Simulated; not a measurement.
# Preparing TiAl2O5 (Cmcm) as a host crystal, part 3 of 3

Aim: the runs on the perfect crystal TiAl2O5 (Cmcm) that a defect calculation needs first.

Plane-wave PAW DFT, LDA; single point of the host's primitive cell on a dense mesh (the session's first sound run).

So far: Set-up; Primitive cell on a dense mesh; Self-consistent run; Defect free supercell relaxed from its symmetric sites.

### 5. Defect free supercell relaxed from displaced atoms

This step: plane-wave PAW DFT, LDA; relaxation of the defect-free supercell from random displacements, a test of the host's stability.

File pristine.rattled/input.yaml:

```yaml
crystal:
  lattice:
    - [7.1478140723, 0.0, 0.0]
    - [0.0, 9.2700145377, 0.0]
    - [0.0, 0.0, 9.5420263533]
  atoms:
    - { symbol: Ti, position: [0.0, 0.6863593523, 0.25] }
    - { symbol: Ti, position: [0.25, 0.1863593523, 0.25] }
    - { symbol: Ti, position: [0.0, 0.3136406477, 0.75] }
    - { symbol: Ti, position: [0.25, 0.8136406477, 0.75] }
    - { symbol: Al, position: [0.0, 0.6404502167, 0.9435507099] }
    - { symbol: Al, position: [0.25, 0.1404502167, 0.9435507099] }
    - { symbol: Al, position: [0.0, 0.3595497833, 0.0564492901] }
    - { symbol: Al, position: [0.25, 0.8595497833, 0.0564492901] }
    - { symbol: Al, position: [0.0, 0.6404502167, 0.5564492901] }
    - { symbol: Al, position: [0.25, 0.1404502167, 0.5564492901] }
    - { symbol: Al, position: [0.0, 0.3595497833, 0.4435507099] }
    - { symbol: Al, position: [0.25, 0.8595497833, 0.4435507099] }
    - { symbol: O, position: [0.0, 0.8126369493, 0.0664479442] }
    - { symbol: O, position: [0.25, 0.3126369493, 0.0664479442] }
    - { symbol: O, position: [0.0, 0.1873630507, 0.9335520558] }
    - { symbol: O, position: [0.25, 0.6873630507, 0.9335520558] }
    - { symbol: O, position: [0.0, 0.1873630507, 0.5664479442] }
    - { symbol: O, position: [0.25, 0.6873630507, 0.5664479442] }
    - { symbol: O, position: [0.0, 0.8126369493, 0.4335520558] }
    - { symbol: O, position: [0.25, 0.3126369493, 0.4335520558] }
    - { symbol: O, position: [0.0, 0.5449791815, 0.1176761701] }
    - { symbol: O, position: [0.25, 0.0449791815, 0.1176761701] }
    - { symbol: O, position: [0.0, 0.4550208185, 0.8823238299] }
    - { symbol: O, position: [0.25, 0.9550208185, 0.8823238299] }
    - { symbol: O, position: [0.0, 0.2657116851, 0.25] }
    - { symbol: O, position: [0.25, 0.7657116851, 0.25] }
    - { symbol: O, position: [0.0, 0.7342883149, 0.75] }
    - { symbol: O, position: [0.25, 0.2342883149, 0.75] }
    - { symbol: O, position: [0.0, 0.5449791815, 0.3823238299] }
    - { symbol: O, position: [0.25, 0.0449791815, 0.3823238299] }
    - { symbol: O, position: [0.0, 0.4550208185, 0.6176761701] }
    - { symbol: O, position: [0.25, 0.9550208185, 0.6176761701] }
    - { symbol: Ti, position: [0.5, 0.6863593523, 0.25] }
    - { symbol: Ti, position: [0.75, 0.1863593523, 0.25] }
    - { symbol: Ti, position: [0.5, 0.3136406477, 0.75] }
    - { symbol: Ti, position: [0.75, 0.8136406477, 0.75] }
    - { symbol: Al, position: [0.5, 0.6404502167, 0.9435507099] }
    - { symbol: Al, position: [0.75, 0.1404502167, 0.9435507099] }
    - { symbol: Al, position: [0.5, 0.3595497833, 0.0564492901] }
    - { symbol: Al, position: [0.75, 0.8595497833, 0.0564492901] }
    - { symbol: Al, position: [0.5, 0.6404502167, 0.5564492901] }
    - { symbol: Al, position: [0.75, 0.1404502167, 0.5564492901] }
    - { symbol: Al, position: [0.5, 0.3595497833, 0.4435507099] }
    - { symbol: Al, position: [0.75, 0.8595497833, 0.4435507099] }
    - { symbol: O, position: [0.5, 0.8126369493, 0.0664479442] }
    - { symbol: O, position: [0.75, 0.3126369493, 0.0664479442] }
    - { symbol: O, position: [0.5, 0.1873630507, 0.9335520558] }
    - { symbol: O, position: [0.75, 0.6873630507, 0.9335520558] }
    - { symbol: O, position: [0.5, 0.1873630507, 0.5664479442] }
    - { symbol: O, position: [0.75, 0.6873630507, 0.5664479442] }
    - { symbol: O, position: [0.5, 0.8126369493, 0.4335520558] }
    - { symbol: O, position: [0.75, 0.3126369493, 0.4335520558] }
    - { symbol: O, position: [0.5, 0.5449791815, 0.1176761701] }
    - { symbol: O, position: [0.75, 0.0449791815, 0.1176761701] }
    - { symbol: O, position: [0.5, 0.4550208185, 0.8823238299] }
    - { symbol: O, position: [0.75, 0.9550208185, 0.8823238299] }
    - { symbol: O, position: [0.5, 0.2657116851, 0.25] }
    - { symbol: O, position: [0.75, 0.7657116851, 0.25] }
    - { symbol: O, position: [0.5, 0.7342883149, 0.75] }
    - { symbol: O, position: [0.75, 0.2342883149, 0.75] }
    - { symbol: O, position: [0.5, 0.5449791815, 0.3823238299] }
    - { symbol: O, position: [0.75, 0.0449791815, 0.3823238299] }
    - { symbol: O, position: [0.5, 0.4550208185, 0.6176761701] }
    - { symbol: O, position: [0.75, 0.9550208185, 0.6176761701] }
basis:
  ecutwfc: 420
  xc_grid: 2
hamiltonian:
  xc: lda
kpoints:
  mp_grid: { grid: [1, 1, 1] }
scf:
  occupations: { method: fermi_dirac, width: 0.01 }
  max_iter: 80
output:
  forces: true
relax:
  f_tol: 0.01
  max_steps: 120
  random_displacement: { amplitude: 0.08, seed: 57 }
checkpoint:
  write: "../pristine.rattled.run"
  compress: false
  write_wavefunctions: false
  write_every: 100000
```

Launch:

```bash
$ dft run input.yaml --threads 4 --pin off --max-ram 7536MiB --backend cpu --events-out ev --progress --plain --runs-dir out
```

Numbers of over 12 decimals in the logs are rounded to 6 here.

The log of the run:

```text
[...]
Crystal: 64 atoms, lattice volume = 632.258 Å³
Basis set: ecut = 420 eV, 12331 PW (Γ), exchange–correlation on 96×128×128 points (8 copies of the dense FFT grid, shifted against one another)
Bands: 256, of which v1, the nominal top of the filled ones, is band 192 counted from 1 (191 counted from 0)
Symmetry: 1 space group operations
k-points: 1
[...]
SCF iter   1: F=—  HF=-50116.195361 eV  |F-HF|=—  |Δ(HF+E_count)|=         —  Δρ=1.91e-2  dr2=2.15e0  ethr=1.77e-3  ⟨swp⟩=6.0  Hψ=1013  notcnv=0  defer=46
[...]
SCF iter   9: F=-50115.684395 eV  HF=-50115.684396 eV  |F-HF|=6.84e-7  |Δ(HF+E_count)|=   3.05e-7  Δρ=1.27e-5  dr2=1.20e-6  ethr=6.51e-10  ⟨swp⟩=4.0  Hψ=751  notcnv=0
SCF 1 converged in 9 iterations: F = -50115.684395 eV  dr2 = 1.20e-6
[...]
relax step   1: F+E_penalty+E_count = -50115.68439502 eV  Δ(F+E_penalty+E_count) = +0.000e0 eV  max|allowed force component| = 4.725e0 eV/Å  Δτ_max = 0.0000 Å  (9 SCF iters, dr2 threshold 2.50e-6 eV, accepted)
[...]
relax step   2: F+E_penalty+E_count = -50118.22493411 eV  Δ(F+E_penalty+E_count) = -2.541e0 eV  max|allowed force component| = 2.287e0 eV/Å  Δτ_max = 0.0700 Å  (7 SCF iters, dr2 threshold 1.00e-4 eV, accepted)
relax step   3: F+E_penalty+E_count = -50119.69478290 eV  Δ(F+E_penalty+E_count) = -1.470e0 eV  max|allowed force component| = 7.523e-2 eV/Å  Δτ_max = 0.0941 Å  (7 SCF iters, dr2 threshold 1.00e-4 eV, accepted)
relax step   4: F+E_penalty+E_count = -50119.69926705 eV  Δ(F+E_penalty+E_count) = -4.484e-3 eV  max|allowed force component| = 7.432e-3 eV/Å  Δτ_max = 0.0118 Å  (7 SCF iters, dr2 threshold 3.54e-7 eV, accepted)
iter 1 solved again at ethr=3.43e-11 eV; its pass at ethr=3.10e-3 eV (dr2=1.32e-7 eV) is discarded
[...]
SCF iter   2: F=-50119.699267 eV  HF=-50119.699267 eV  |F-HF|=1.66e-8  |Δ(HF+E_count)|=   1.18e-8  Δρ=2.04e-6  dr2=4.60e-8  ethr=2.60e-11  ⟨swp⟩=2.0  Hψ=650  notcnv=0
SCF 5 converged in 2 iterations: F = -50119.699267 eV  dr2 = 4.60e-8
relax step   5: F+E_penalty+E_count = -50119.69926709 eV  Δ(F+E_penalty+E_count) = -4.260e-8 eV  max|allowed force component| = 7.455e-3 eV/Å  Δτ_max = 0.0000 Å  (2 SCF iters, accepted)
SCF converged after 2 iterations
Free energy (F): -50119.699267 eV
[...]
Internal energy: -50119.699267 eV  (E = F + TS)
E sigma→0 (E₀):  -50119.699267 eV
Fermi energy:    8.464365 eV
[...]
--- Forces (eV/Å), atoms counted from 1 ---
  atom   1  Ti    -0.00035962     0.00480138    -0.00325848
  atom   2  Ti    -0.00043058    -0.00295450    -0.00153662
  atom   3  Ti    -0.00176593    -0.00316771    -0.00018664
  atom   4  Ti     0.00027820    -0.00243444     0.00178591
  atom   5  Al    -0.00139378     0.00032557     0.00242731
  atom   6  Al     0.00077241    -0.00463793     0.00188559
  atom   7  Al    -0.00087175     0.00356042     0.00129926
  atom   8  Al     0.00227745     0.00399675    -0.00079962
  atom   9  Al    -0.00049827     0.00217425    -0.00322156
  atom  10  Al     0.00087775    -0.00436293    -0.00392275
  atom  11  Al     0.00048350     0.00518114    -0.00430836
  atom  12  Al    -0.00017987     0.00439709     0.00058613
  atom  13  O     -0.00218493     0.00177741     0.00207432
  atom  14  O      0.00057034     0.00151589     0.00045729
  atom  15  O     -0.00012421    -0.00141257    -0.00496197
  atom  16  O     -0.00021688    -0.00270809    -0.00374524
  atom  17  O      0.00050382    -0.00247236     0.00433211
  atom  18  O     -0.00141292    -0.00285089     0.00343944
  atom  19  O      0.00041778    -0.00124368    -0.00137732
  atom  20  O      0.00251327     0.00569534     0.00298621
  atom  21  O      0.00015205    -0.00562613    -0.00341245
  atom  22  O     -0.00197271     0.00002588    -0.00145020
  atom  23  O     -0.00121372     0.00290521    -0.00426270
  atom  24  O     -0.00088859     0.00474968    -0.00089002
  atom  25  O      0.00124717    -0.00246039     0.00001600
  atom  26  O     -0.00114181    -0.00127195     0.00066965
  atom  27  O     -0.00084365    -0.00166187     0.00107305
  atom  28  O     -0.00240204     0.00062183    -0.00087727
  atom  29  O      0.00056558    -0.00453288     0.00357910
  atom  30  O      0.00005554    -0.00391392     0.00074590
  atom  31  O      0.00006597     0.00370349     0.00201637
  atom  32  O     -0.00062865     0.00183059     0.00293456
  atom  33  Ti    -0.00035894     0.00109092    -0.00071011
  atom  34  Ti    -0.00080971    -0.00138439     0.00052195
  atom  35  Ti     0.00193409    -0.00157463     0.00192021
  atom  36  Ti    -0.00069587     0.00106925     0.00260806
  atom  37  Al     0.00099908    -0.00270837     0.00186165
  atom  38  Al    -0.00020329    -0.00428845     0.00262894
  atom  39  Al    -0.00075340    -0.00036431     0.00325781
  atom  40  Al    -0.00231031     0.00154292    -0.00005262
[...]
atom  53  O      0.00135937    -0.00424500     0.00203047
  atom  54  O      0.00022404    -0.00341604    -0.00009334
  atom  55  O     -0.00162275     0.00224492    -0.00232357
  atom  56  O     -0.00080961     0.00336343    -0.00020564
  atom  57  O      0.00194010     0.00178553    -0.00177812
  atom  58  O      0.00310952    -0.00058128     0.00176308
  atom  59  O      0.00018026     0.00040509    -0.00198519
  atom  60  O      0.00162477    -0.00216791     0.00177348
  atom  61  O      0.00094437    -0.00379515     0.00356119
  atom  62  O      0.00040771    -0.00072336     0.00085986
  atom  63  O      0.00177115     0.00208495     0.00224950
  atom  64  O      0.00188779     0.00463849     0.00206715
  max |Σ_I F_I| component: 1.02e-4 eV/Å
--- Relaxed structure (5 steps of the walk, 5 accepted, 0 SCFs on fresh bases) ---
  F+E_penalty+E_count = -50119.69926709 eV   max|allowed force component| = 7.455e-3 eV/Å
  atoms:
    - { symbol: Ti, position: [-0.000185, 0.687238, 0.250735] }
    - { symbol: Ti, position: [0.249799, 0.187265, 0.250692] }
    - { symbol: Ti, position: [-0.000168, 0.312407, 0.750729] }
    - { symbol: Ti, position: [0.249847, 0.812419, 0.750667] }
    - { symbol: Al, position: [-0.000129, 0.639726, 0.945014] }
    - { symbol: Al, position: [0.249824, 0.139735, 0.944995] }
    - { symbol: Al, position: [-0.000184, 0.359881, 0.056466] }
    - { symbol: Al, position: [0.249830, 0.859879, 0.056422] }
    - { symbol: Al, position: [-0.000156, 0.639736, 0.556441] }
    - { symbol: Al, position: [0.249774, 0.139741, 0.556399] }
    - { symbol: Al, position: [-0.000224, 0.359880, 0.445016] }
    - { symbol: Al, position: [0.249829, 0.859889, 0.444927] }
    - { symbol: O, position: [-0.000136, 0.812523, 0.067610] }
    - { symbol: O, position: [0.249841, 0.312518, 0.067594] }
    - { symbol: O, position: [-0.000192, 0.187121, 0.933829] }
    - { symbol: O, position: [0.249819, 0.687119, 0.933782] }
    - { symbol: O, position: [-0.000212, 0.187121, 0.567608] }
    - { symbol: O, position: [0.249865, 0.687135, 0.567548] }
    - { symbol: O, position: [-0.000194, 0.812545, 0.433801] }
    - { symbol: O, position: [0.249746, 0.312486, 0.433745] }
    - { symbol: O, position: [-0.000173, 0.544760, 0.118500] }
    - { symbol: O, position: [0.249898, 0.044736, 0.118465] }
    - { symbol: O, position: [-0.000134, 0.454871, 0.882992] }
    - { symbol: O, position: [0.249829, 0.954873, 0.882930] }
    - { symbol: O, position: [-0.000212, 0.261872, 0.250646] }
    - { symbol: O, position: [0.249826, 0.761832, 0.250697] }
    - { symbol: O, position: [-0.000142, 0.737831, 0.750613] }
    - { symbol: O, position: [0.249818, 0.237800, 0.750705] }
    - { symbol: O, position: [-0.000214, 0.544753, 0.382957] }
    - { symbol: O, position: [0.249739, 0.044763, 0.382917] }
    - { symbol: O, position: [-0.000164, 0.454880, 0.618476] }
    - { symbol: O, position: [0.249878, 0.954888, 0.618417] }
    - { symbol: Ti, position: [0.499831, 0.687239, 0.250673] }
    - { symbol: Ti, position: [0.749801, 0.187252, 0.250701] }
    - { symbol: Ti, position: [0.499785, 0.312403, 0.750666] }
    - { symbol: Ti, position: [0.749845, 0.812375, 0.750688] }
    - { symbol: Al, position: [0.499839, 0.639775, 0.944939] }
    - { symbol: Al, position: [0.749811, 0.139744, 0.944978] }
    - { symbol: Al, position: [0.499824, 0.359929, 0.056355] }
    - { symbol: Al, position: [0.749871, 0.859903, 0.056413] }
    - { symbol: Al, position: [0.499827, 0.639717, 0.556387] }
    - { symbol: Al, position: [0.749785, 0.139740, 0.556450] }
    - { symbol: Al, position: [0.499792, 0.359838, 0.444955] }
    - { symbol: Al, position: [0.749808, 0.859902, 0.444998] }
    - { symbol: O, position: [0.499836, 0.812486, 0.067575] }
    - { symbol: O, position: [0.749783, 0.312521, 0.067625] }
    - { symbol: O, position: [0.499825, 0.187097, 0.933775] }
    - { symbol: O, position: [0.749891, 0.687153, 0.933788] }
    - { symbol: O, position: [0.499782, 0.187117, 0.567532] }
    - { symbol: O, position: [0.749802, 0.687133, 0.567577] }
    - { symbol: O, position: [0.499833, 0.812542, 0.433713] }
    - { symbol: O, position: [0.749807, 0.312520, 0.433764] }
    - { symbol: O, position: [0.499768, 0.544769, 0.118393] }
    - { symbol: O, position: [0.749799, 0.044761, 0.118448] }
    - { symbol: O, position: [0.499905, 0.454897, 0.882892] }
    - { symbol: O, position: [0.749898, 0.954885, 0.882918] }
    - { symbol: O, position: [0.499789, 0.261792, 0.250749] }
    - { symbol: O, position: [0.749816, 0.761815, 0.250649] }
    - { symbol: O, position: [0.499835, 0.737789, 0.750733] }
    - { symbol: O, position: [0.749797, 0.237864, 0.750650] }
    - { symbol: O, position: [0.499807, 0.544726, 0.382882] }
    - { symbol: O, position: [0.749850, 0.044753, 0.382938] }
    - { symbol: O, position: [0.499714, 0.454869, 0.618404] }
    - { symbol: O, position: [0.749700, 0.954874, 0.618453] }
```

Wall time 9 s (4 threads of Intel Xeon Platinum 8488C (Sapphire Rapids), shared host); peak memory 0.81 GiB; 31 s of CPU time.

Step by step:

| step | energy less that of the first step (eV) | largest force component (eV/Å) |
| --- | --- | --- |
| 1 | 0.0000 | 4.7248 |
| 2 | -2.5405 | 2.2874 |
| 3 | -4.0104 | 0.0752 |
| 4 | -4.0149 | 0.0074 |
| 5 | -4.0149 | 0.0075 |

The atoms that moved most (Å, from the sites as typed, ahead of the random displacement, the mean shift of all atoms taken out):

| atom | dx | dy | dz | length |
| --- | --- | --- | --- | --- |
| O60 | 0.000 | 0.035 | 0.000 | 0.035 |
| O57 | 0.000 | -0.035 | 0.001 | 0.035 |
| O27 | 0.000 | 0.035 | -0.001 | 0.035 |
| O58 | 0.000 | -0.034 | 0.000 | 0.034 |
| O26 | 0.000 | -0.034 | 0.000 | 0.034 |
| O28 | 0.000 | 0.034 | 0.000 | 0.034 |
| O59 | 0.000 | 0.034 | 0.000 | 0.034 |
| O25 | 0.000 | -0.034 | 0.000 | 0.034 |

The relaxation ends 63 meV an atom lower than the displaced start, with a largest force component of 0.0075 eV/Å.

### 6. Outcome

| Item | Value |
| --- | --- |
| supercell relaxed in its symmetry less the displaced and relaxed one | 0.000 eV |
| energy an atom at the zone centre alone less that on the dense mesh | -0.005 eV |

Step 4: From the first step to the last the energy fell by 0.064 eV, and the largest move was 0.034 Å (O27 and 7 other atoms alike). Step 5: The energy fell by 4.015 eV from the randomly displaced start; against the sites as typed, O60 ends farthest off, by 0.03 Å, once the mean shift is taken out. The displaced cell ends within 0.01 eV of the symmetric one relaxed in its symmetry, so no lower structure shows in this supercell. All at zero temperature.

[Logs are printed without paths, hosts, clocks, repeated set-up lines and the standing remarks that a program may print on its own settings, such as how far it seeks lower states.]

[Hosts, paths, dates, database ids (printed as entryN), source tags and the programs' standing remarks are cut or masked in the printed files.]

[Runs of the host that timed out are not shown.]

[For some hosts the program warned that the k-mesh of the response run may be too coarse for force constants and the static dielectric constant; such warnings are not always shown.]
